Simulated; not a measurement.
## MoSe2 (model structure): what the settings do to the optical spectrum

How far do the settings move the optical read-outs of MoSe2 (model structure)? The structure is a model built here, which may or may not match a known phase.

Method: DFT, PBE, plane-wave PAW, default files, scalar-relativistic, independent-particle optical response without local fields.

### Step 1. The structure

The cell holds 3 atoms: 1 Mo and 2 Se. Cell: a = 3.406 Å, b = 3.406 Å, c = 30.369 Å, α = 90.0°, β = 90.0°, γ = 60.0°. All S replaced by Se in a single layer of MoS2. Vacuum lies along c. The height across the vacuum is the one that the program set for its solve, not the one typed.

### Step 2. Relaxation

The structure was built or cut out here, so it is relaxed before any spectrum is computed.

This step: DFT, PBE, plane-wave PAW, default files, scalar-relativistic, relaxation.

The input, input.yaml:

```yaml
crystal:
  lattice:
    - [3.40621154, 0.0, 0.0]
    - [1.70310577, 2.94986573, 0.0]
    - [0.0, 0.0, 19.05749833]
  atoms:
    - { symbol: Mo, position: [0.33333333, 0.33333333, 0.5] }
    - { symbol: Se, position: [0.0, 0.0, 0.41383205] }
    - { symbol: Se, position: [0.66666667, 0.66666667, 0.58616795] }
  periodic: [true, true, false]
kpoints:
  mp_grid: { grid: [9, 9, 1] }
scf:
  occupations: { method: fermi_dirac, width: 0.05 }
hamiltonian:
  xc: pbe
  pseudopotentials: { kind: paw }
output:
  forces: true
  stress: true
relax:
  f_tol: 0.02
  max_steps: 50
  cell: {}
```

On the command line:

```bash
$ dft run input.yaml --threads 4 --pin off --max-ram 8192MiB --backend cpu --events-out ev --progress --plain --runs-dir out
```

Numbers of over 12 decimals in the logs are rounded to 6 here.

Output:

```text
[...]
F+E_penalty+E_count = -15895.52718616 eV   max|allowed force component| = 2.479e-3 eV/Å   (the final SCF, on the basis selected at the relaxed cell)
  cell:  # Å, volume = 284.3911 Å³
    - [3.288368, 0, 0]
    - [1.644184, 2.847811, 0]
    - [0, 0, 30.368582]
  atoms:
    - { symbol: Mo, position: [0.333333, 0.333333, 0.313770] }
    - { symbol: Se, position: [0, 0, 0.257222] }
    - { symbol: Se, position: [0.666667, 0.666667, 0.370318] }
[key lines of the parts left out:]
SCF converged after 6 iterations
Free energy (F): -15895.527186 eV
Fermi energy:    -4.606860 eV
P = ½ c Tr σ = -0.0042 N/m
```

Elapsed: 13 s, on 4 threads of Intel Xeon Platinum 8488C (Sapphire Rapids), shared host; peak memory 0.78 GiB.

With the open boundary the program solves in a cell lengthened to 30.4 Å along the normal; volumes below are of that cell.

Step by step:

| step | energy less that of the first step (eV) | largest force component (eV/Å) | volume (Å³) |
| --- | --- | --- | --- |
| 1 | 0.0000 | 0.2218 | 305.14 |
| 2 | -0.0623 | 0.2936 | 287.20 |
| 3 | -0.0703 | 0.0247 | 284.35 |
| 4 | -0.0704 | 0.0023 | 284.39 |
| 5* | -0.0698 | 0.0025 | 284.39 |

Relaxation steps marked * repeat the geometry before them on a plane-wave basis chosen anew for their cell, so energy and pressure can jump there.

The run keeps the 12 symmetry operations that it works with, so distortions that break them were not tested.

| cell as run | before | after | change |
| --- | --- | --- | --- |
| a (Å) | 3.406 | 3.288 | -3.5 % |
| b (Å) | 3.406 | 3.288 | -3.5 % |

The atoms that moved most (Å, along periodic axes as changes of fractional coordinates times the final cell, across vacuum about the mean position):

| atom | dx | dy | dz | length |
| --- | --- | --- | --- | --- |
| Se2 | 0.000 | 0.000 | -0.075 | 0.075 |
| Se3 | 0.000 | 0.000 | 0.075 | 0.075 |

Final coordinates:

```cif
data_structure
_symmetry_space_group_name_H-M 'P 1'
_symmetry_Int_Tables_number 1
_cell_length_a 3.2884
_cell_length_b 3.2884
_cell_length_c 30.3686
_cell_angle_alpha 90.000
_cell_angle_beta 90.000
_cell_angle_gamma 60.000
_cell_volume 284.39
loop_
_atom_site_label
_atom_site_type_symbol
_atom_site_fract_x
_atom_site_fract_y
_atom_site_fract_z
_atom_site_occupancy
Mo1 Mo 0.33333 0.33333 0.31377 1
Se2 Se 0.00000 0.00000 0.25722 1
Se3 Se 0.66667 0.66667 0.37032 1
```

The relaxation ends with a largest force component of 0.0025 eV/Å.

### Step 3. Spectrum

With the density converged, the vertical transitions are summed over the zone.

This step: DFT, PBE, plane-wave PAW, default files, scalar-relativistic, independent-particle optical response without local fields.

The input, input.yaml:

```yaml
crystal:
  lattice:
    - [3.28836834, 0.0, 0.0]
    - [1.64418417, 2.8478105194, 0.0]
    - [0.0, 0.0, 18.43]
  atoms:
    - { symbol: Mo, position: [0.3333333333, 0.3333333333, 0.5] }
    - { symbol: Se, position: [0.0, 0.0, 0.4068212833] }
    - { symbol: Se, position: [0.6666666667, 0.6666666667, 0.5931787167] }
kpoints:
  mp_grid: { grid: [12, 12, 1] }
scf:
  occupations: { method: fermi_dirac, width: 0.05 }
hamiltonian:
  xc: pbe
  pseudopotentials: { kind: paw }
output:
  optics:
    e_range: [0, 10]
    de: 0.05
    sigma: 0.1
    drude_damping: 0.03
    nscf_kmesh: { grid: [24, 24, 1] }
    bands: { spectra_wanted_up_to: 10 }
```

Output:

```text
[...]
Crystal: 3 atoms, lattice volume = 172.590 Å³
Basis set: ecut = 420 eV, 3445 PW (Γ)
Bands: 28, of which v1, the nominal top of the filled ones, is band 23 counted from 1 (22 counted from 0)
[...]
k-points: 19 of 144
[...]
SCF 1 converged in 9 iterations: F = -15895.519934 eV  dr2 = 9.85e-13
[...]
SCF converged after 9 iterations
Free energy (F): -15895.519934 eV
[...]
Fermi energy:    1.547998 eV
[...]
(head of the table of spectra)
# intraband_term = drude
# n_periodic_directions = 2
# eps1_interband_at_0(xx yy zz xy xz yz) = 78.992958 78.992958 4.261137 -0.000000 0.000000 0.000000
# eps1_interband_at_0_completed(xx yy zz) = 79.032842 79.032842 4.299634
# k_sum = mesh_cells
# eps2_relative_error = 0.0009
# drude_weight_relative_error = 0.0063
# eps1_interband_at_0_relative_error = 0.0037
# f_sum_interband_n_eff(xx yy zz) = 20.589923 20.589923 21.230144
# f_sum_interband_n_eff_momentum_only(xx yy zz) = 18.809841 18.809841 19.277126
# fermi_ev = 1.566798
# fermi_mp_grid = 24 24 1
# fermi_mp_shift = 0 0 0
# occupation_method = fermi_dirac
# smearing_width_ev = 5e-2
# drude_damping_ev = 3e-2
# drude_plasma_energy_squared_ev2(xx yy zz xy xz yz) = 3.475130 3.475130 0.000000 0.000000 0.000000 0.000000
# drude_plasma_energy_ev(xx yy zz) = 1.864170 1.864170 0.000000
# f_sum_intraband_n_eff(xx yy zz) = 0.434984 0.434984 0.000000
# f_sum_n_eff(xx yy zz) = 21.024908 21.024908 21.230144 of n_electrons = 46.000000
```

Elapsed: 34 s, on 4 threads; peak memory 1.7 GiB.

Numbers from this step:

| Property | Result |
| --- | --- |
| strongest absorbance peak | 5.092 eV |
| peak absorbance | 18.89 % |
| bands summed | 51 |
| spectra valid up to | 14.60 eV |
| program's estimate of the k-sum error in Im epsilon | 0.09 % |
| electrons in the f-sum | 21.02 |

The absorbance of the free sheet, E ∥ x or y has structure finer than the step of the table below, so its rows give means over 0.25 eV, whole bins alone (the curve runs from 0.3 to 10 eV). Peaks (eV: height): 1.400: 15.3, 1.750: 16.5, 3.650: 14.0, 4.150: 18.1, 5.100: 18.9, 6.700: 15.2, 8.750: 13.0.

Absorbance of the free sheet, E ∥ x or y against photon energy; means over each step:

| photon energy (eV) | absorbance of the free sheet, E ∥ x or y (%) |
| --- | --- |
| 0.50 | 3.64 |
| 0.75 | 3.75 |
| 1.00 | 4.52 |
| 1.25 | 10.3 |
| 1.50 | 14.1 |
| 1.75 | 15.4 |
| 2.00 | 12.8 |
| 2.25 | 8.80 |
| 2.50 | 4.95 |
| 2.75 | 6.47 |
| 3.00 | 9.11 |
| 3.25 | 10.1 |
| 3.50 | 11.1 |
| 3.75 | 12.4 |
| 4.00 | 13.9 |
| 4.25 | 17.1 |
| 4.50 | 12.8 |
| 4.75 | 12.9 |
| 5.00 | 16.7 |
| 5.25 | 15.3 |
| 5.50 | 12.7 |
| 5.75 | 10.6 |
| 6.00 | 8.94 |
| 6.25 | 8.85 |
| 6.50 | 9.14 |
| 6.75 | 12.8 |
| 7.00 | 6.94 |
| 7.25 | 6.55 |
| 7.50 | 6.84 |
| 7.75 | 4.72 |
| 8.00 | 5.55 |
| 8.25 | 10.2 |
| 8.50 | 11.0 |
| 8.75 | 12.6 |
| 9.00 | 11.5 |
| 9.25 | 11.8 |
| 9.50 | 10.4 |
| 9.75 | 13.0 |

### Step 4. Line width, 0.3 eV

Only the lines' width or shape changes, not the transitions.

input.yaml, as its differences from that of step 3:

```diff
@@ -20,3 +20,3 @@
     de: 0.05
-    sigma: 0.1
+    sigma: 0.3
     drude_damping: 0.03
```

Output:

```text
[...]
Crystal: 3 atoms, lattice volume = 172.590 Å³
Basis set: ecut = 420 eV, 3445 PW (Γ)
Bands: 28, of which v1, the nominal top of the filled ones, is band 23 counted from 1 (22 counted from 0)
[...]
k-points: 19 of 144
[...]
SCF 1 converged in 9 iterations: F = -15895.519934 eV  dr2 = 9.85e-13
[...]
SCF converged after 9 iterations
Free energy (F): -15895.519934 eV
[...]
Fermi energy:    1.547998 eV
[...]
(head of the table of spectra)
# intraband_term = drude
# n_periodic_directions = 2
[...]
# eps1_interband_at_0_completed(xx yy zz) = 32.676241 32.676241 4.308464
# k_sum = mesh_cells
# eps2_relative_error = 0.0003
# drude_weight_relative_error = 0.0061
# eps1_interband_at_0_relative_error = 0.0037
# f_sum_interband_n_eff(xx yy zz) = 20.763168 20.763168 21.428929
# f_sum_interband_n_eff_momentum_only(xx yy zz) = 18.943197 18.943197 19.436307
# fermi_ev = 1.566797
# fermi_mp_grid = 24 24 1
# fermi_mp_shift = 0 0 0
# occupation_method = fermi_dirac
# smearing_width_ev = 5e-2
# drude_damping_ev = 3e-2
[...]
# drude_plasma_energy_ev(xx yy zz) = 1.864070 1.864070 0.000000
# f_sum_intraband_n_eff(xx yy zz) = 0.434938 0.434938 0.000000
# f_sum_n_eff(xx yy zz) = 21.198105 21.198105 21.428929 of n_electrons = 46.000000
```

Elapsed: 32 s, on 4 threads; peak memory 1.7 GiB; 2 min of CPU time.

Read-outs, printed or worked out from the files:

| Item | Value |
| --- | --- |
| bands summed | 53 |
| spectra valid up to | 14.95 eV |
| program's estimate of the k-sum error in Im epsilon | 0.03 % |
| electrons in the f-sum | 21.20 |

The absorbance of the free sheet has structure finer than the step of the table below, so its rows give means over 0.25 eV, whole bins alone (the curve runs from 0.3 to 10 eV). Peaks (eV: height): base run 1.400: 15.3, 1.750: 16.5, 3.650: 14.0, 4.150: 18.1, 5.100: 18.9, 6.700: 15.2, 8.750: 13.0; line width, 0.3 eV 1.700: 14.5, 4.200: 15.6, 5.100: 15.8, 6.700: 10.8.

The runs together. Absorbance of the free sheet against photon energy; means over each step:

| photon energy (eV) | base run (%) | line width, 0.3 eV (%) |
| --- | --- | --- |
| 0.50 | 3.64 | 5.01 |
| 0.75 | 3.75 | 4.33 |
| 1.00 | 4.52 | 5.69 |
| 1.25 | 10.3 | 9.70 |
| 1.50 | 14.1 | 13.4 |
| 1.75 | 15.4 | 14.4 |
| 2.00 | 12.8 | 12.8 |
| 2.25 | 8.80 | 9.39 |
| 2.50 | 4.95 | 6.63 |
| 2.75 | 6.47 | 6.85 |
| 3.00 | 9.11 | 8.66 |
| 3.25 | 10.1 | 10.0 |
| 3.50 | 11.1 | 11.2 |
| 3.75 | 12.4 | 12.4 |
| 4.00 | 13.9 | 14.2 |
| 4.25 | 17.1 | 15.4 |
| 4.50 | 12.8 | 14.1 |
| 4.75 | 12.9 | 13.9 |
| 5.00 | 16.7 | 15.4 |
| 5.25 | 15.3 | 15.1 |
| 5.50 | 12.7 | 12.9 |
| 5.75 | 10.6 | 10.9 |
| 6.00 | 8.94 | 9.41 |
| 6.25 | 8.85 | 9.07 |
| 6.50 | 9.14 | 10.1 |
| 6.75 | 12.8 | 10.5 |
| 7.00 | 6.94 | 8.30 |
| 7.25 | 6.55 | 6.85 |
| 7.50 | 6.84 | 6.32 |
| 7.75 | 4.72 | 5.58 |
| 8.00 | 5.55 | 6.63 |
| 8.25 | 10.2 | 9.24 |
| 8.50 | 11.0 | 11.1 |
| 8.75 | 12.6 | 11.9 |
| 9.00 | 11.5 | 11.8 |
| 9.25 | 11.8 | 11.4 |
| 9.50 | 10.4 | 11.5 |
| 9.75 | 13.0 | 13.4 |

### Step 5. Summary of results

| Quantity | Value |
| --- | --- |
| strongest absorbance peak | 5.09 eV |
| peak absorbance | 18.9 % |

**Reading.** In the base run the highest peak of the absorbance, the carriers’ rise at the lowest energies apart, is 18.9 % of normally incident light, at 5.09 eV (E ∥ x, up to 10 eV). The carriers' damping of 0.03 eV is typed, not computed; it shapes the response at the lowest energies. The run has no spin polarisation; magnetic order or correlation, untested here, could change the spectrum. In the base run the cell is 18.4 Å high, and the in-plane polarisability is (ε − 1) times that height over 4π; a run in another cell uses its own height. The Fermi-Dirac width of 0.05 eV acts as an electron temperature of 580 K in the carriers' term.

[Logs are printed without paths, hosts, clocks, repeated set-up lines and the standing remarks that a program may print on its own settings, such as how far it seeks lower states.]

[Hosts, paths, dates, database ids (printed as entryN), source tags and the programs' standing remarks are cut or masked in the printed files.]
